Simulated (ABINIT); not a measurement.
# Excitons of TlBr (Pm-3m): kernels and approximations, part 2 of 2

Aim: follow the lowest exciton of TlBr (Pm-3m) as the mesh is refined.

ABINIT 10.8.3; PBE and many-body steps on it, plane waves. Known limits of the many-body steps: not at the basis limit; no spin-orbit coupling; coarse k mesh; bindings not settled in the k mesh.

So far. Step 8 (Dielectric constant by perturbation theory): The field response gives a mean ε∞ of 6.00, which the model screening below takes as its input. Step 10 (Empty states on the mesh, 6×6×6 mesh, 33 bands): On this mesh the gap is 2.116 eV.

## Step 12: Empty states on the mesh, 8×8×8 mesh, 33 bands

This step: DFT, PBE, plane waves, norm-conserving pseudopotentials.

File run.abi:

```
acell 3*1.0 Angstrom
rprim 
  3.980000000000 0.000000000000 0.000000000000
  0.000000000000 3.980000000000 0.000000000000
  0.000000000000 0.000000000000 3.980000000000
ntypat 2
znucl 81 35
natom 2
typat 1 2
xred 
  0.000000000000 0.000000000000 0.000000000000
  0.500000000000 0.500000000000 0.500000000000
pp_dirpath "pseudos"
pseudos "Tl.upf, Br.upf"
ecut 34
ngkpt 8 8 8
nshiftk 1
shiftk 0.11 0.21 0.31
kptopt 3
chksymbreak 0
iscf -2
irdden 1
istwfk *1
nband 33
nbdbuf 4
tolwfr 1e-09
nstep 60
prtvol 0
indata_prefix "in"
outdata_prefix "out"
tmpdata_prefix "tmp"
```

On the command line:

```
OMP_NUM_THREADS=1 mpirun -n 8 abinit run.abi > log
```

Run time: 2 min. Hardware: 8 MPI ranks of AMD EPYC 7B13 (Zen 3), shared host; peak memory 1.6 GiB.

This step gave:

```
gap                                                           : 2.010 eV
k of the valence top                                          : -0.4862, 0.0263, 0.0388
k of the conduction bottom                                    : -0.4862, 0.0263, 0.0388
least direct gap                                              : 2.010 eV
k points computed                                             : 512
lowest point of the top converged band, above the valence top : 13.72 eV
```

On this mesh the gap is 2.010 eV.

## Step 13: Denser, shifted k mesh (8×8×8)

This step: Bethe-Salpeter equation on PBE with a scissors shift, plane waves, norm-conserving pseudopotentials.

Edit run.abi of step 12 so:

```diff
@@ -20,10 +20,23 @@
 chksymbreak 0
-iscf -2
+istwfk *1
+occopt 1
+irdwfk 1
+optdriver 99
+bs_calctype 1
+mbpt_sciss 1.653 eV
+bs_loband 16
+nband 22
+bs_exchange_term 1
+bs_coulomb_term 21
+bs_coupling 0
+bs_algorithm 2
+bs_freq_mesh 0 10 0.1 eV
+zcut 0.15 eV
+ecuteps 3
+ecutwfn 17
+inclvkb 2
+mdf_epsinf 6
 irdden 1
-istwfk *1
-nband 33
-nbdbuf 4
-tolwfr 1e-09
-nstep 60
-prtvol 0
+bs_haydock_niter 300
+bs_haydock_tol -0.02 0
 indata_prefix "in"
```

The job ended after 2.9 min (8 MPI ranks; peak memory 6.6 GiB).

Numbers from this step:

| Property | Result |
| --- | --- |
| direct gap of the transition levels | 3.662 eV |
| transitions in the window | 6144 |
| Coulomb term of one mesh cell | 0.2142 eV |

Mean over the three Cartesian directions of q; broadening 0.15 eV; transition window only. Limits: finite bands, cutoff and mesh; no spin-orbit coupling; exciton not shown settled in the k mesh. The ε₂ by photon energy; read off at these points:

```csv
photon energy (eV),BSE,no electron-hole interaction,"Kohn-Sham, no shift"
0.000,0,0,0
0.250,0.00942,0.0066,0.0190
0.500,0.0191,0.0133,0.0390
0.750,0.0294,0.0204,0.0620
1.000,0.0405,0.0280,0.0898
1.250,0.0532,0.0363,0.128
1.500,0.0677,0.0456,0.187
1.750,0.0854,0.0564,0.330
2.000,0.107,0.0692,0.79
2.250,0.136,0.0849,0.824
2.500,0.174,0.105,1.25
2.750,0.235,0.132,2.18
3.000,0.343,0.173,2.87
3.250,0.665,0.250,3.78
3.500,1.37,0.469,4.41
3.750,1.57,0.812,4.85
4.000,2.58,0.986,7.33
4.250,4.67,1.54,8.94
4.500,5.69,2.56,10.5
4.750,6.79,3.24,12.1
4.800,6.96,3.43,12.4
5.000,6.73,4.16,11.7
5.250,9.64,4.36,9.23
5.500,11.8,5.62,7.76
5.750,12.2,8.12,6.87
5.900,12.4,8.92,6.21
6.000,11.9,9.43,5.61
6.250,9.38,11.1,4.75
6.500,6.61,12.5,4.73
6.750,6.14,10.6,4.35
7.000,5.36,8.59,3.94
7.250,4.75,7.28,3.53
7.500,3.71,6.57,2.90
7.750,3.53,5.19,2.16
8.000,3.29,4.62,1.79
8.250,2.84,4.62,1.79
8.500,2.51,4.23,1.64
8.750,2.09,3.78,1.05
9.000,1.68,3.35,0.738
9.250,1.46,2.59,0.591
9.500,1.37,1.94,0.506
9.750,1.26,1.76,0.430
10.000,0.869,1.84,0.405
```

## Step 14: The runs together

Times are wall times on 8 MPI ranks of AMD EPYC 7B13 (Zen 3), shared host, good to a factor of about two.

```csv
run,mesh,transitions,broadening (eV),direct gap (eV),lowest state (eV),binding (eV),mesh cell's term (eV),tallest peak (eV),height,time
excitons,4×4×4,768,0.15,3.515,3.145,0.370,0.394,5.20,20.7,12 s
triplet (no exchange term),4×4×4,768,0.15,3.515,3.123,0.392,0.394,-,-,12 s
beyond Tamm-Dancoff,4×4×4,768,0.15,3.515,3.140,0.375,0.394,5.20,20.3,31 s
model screening,4×4×4,768,0.15,3.515,-,-,0.428,5.20,18.3,11 s
"denser, shifted k mesh (6×6×6)",6×6×6,2592,0.15,3.768,-,-,0.286,5.90,12.9,41 s
"denser, shifted k mesh (8×8×8)",8×8×8,6144,0.15,3.662,-,-,0.214,5.90,12.4,2.9 min
```

## Step 15: What came out

```json
{"excitons": "lowest state 3.145 eV (not settled in the k mesh)", "triplet (no exchange term)": "lowest state 3.123 eV (not settled in the k mesh)", "beyond Tamm-Dancoff": "lowest state 3.140 eV (not settled in the k mesh)", "model screening": "tallest peak 5.2 eV", "denser, shifted k mesh (6×6×6)": "tallest peak 5.9 eV", "denser, shifted k mesh (8×8×8)": "tallest peak 5.9 eV"}
```

What this shows: On the 4×4×4 mesh the lowest exciton lies at 3.145 eV, 0.370 eV below the direct gap; one cell of the mesh carries a screened Coulomb term of 0.39 eV, so this binding is not shown settled. Triplet (no exchange term), against «excitons (4×4×4)»: the lowest state moves by −0.022 eV (keys changed: bs_exchange_term and bs_freq_mesh). Triplets are dark. Beyond Tamm-Dancoff, against «excitons (4×4×4)»: the lowest state stays within 0.01 eV (keys changed: bs_coupling and bs_freq_mesh). Model screening, against «excitons (4×4×4)»: the tallest peak stays (keys changed: bs_coulomb_term, bs_algorithm, irdscr, mdf_epsinf, irdden, bs_haydock_niter and bs_haydock_tol). Denser, shifted k mesh (6×6×6), against «model screening (4×4×4)»: the tallest peak goes from 5.20 eV to 5.90 eV (keys changed: ngkpt, shiftk, kptopt and ecuteps). Denser, shifted k mesh (8×8×8), against «denser, shifted k mesh (6×6×6)»: the tallest peak stays (keys changed: ngkpt). For «beyond Tamm-Dancoff» the program prints the energy to 0.01 eV alone, so further digits and smaller shifts mean nothing. A rigid shift treats all transitions alike. In the G0W0 table the openings from the upper filled bands to the empty bands at the same k run from +1.65 to +2.39 eV (median +2.08), where the shift is +1.65 eV, so peaks stand off by such differences. Lines within a few meV of each other can be one level split by numerical noise, or distinct levels. Screening is static and electronic alone, and only transitions inside the band window count. The 4×4×4 mesh is coarse for this cell, which bears on the long-range parts of exchange and screening. Where an edge is built on 6p states of lead, bismuth or thallium, scalar-relativistic gaps usually stand too wide, by a few tenths to over one eV. The many-body steps are scalar-relativistic: spin-orbit coupling is not in them.

[Paths, hosts, dates, memory and timing lines, banners, echoed tables and standing remarks are left out of the program output.]

[Logs are printed without paths, hosts, clocks, repeated set-up lines and the standing remarks that a program may print on its own settings, such as how far it seeks lower states.]

[Runs of the session that timed out or met a known fault of the program may be left out.]

[Hosts, paths, dates, database ids (printed as entryN), source tags and the programs' standing remarks are cut or masked in the printed files.]

[G0W0 gaps are taken among the corrected bands and points alone; a level outside them can change the order at an edge.]

[Where the unnamed code stands beside ABINIT at settings called matched, ABINIT's density can come from a denser mesh and the files from another edition; pairs whose starting gaps differed by over 0.03 eV were left out, so agreement reads better than it is.]
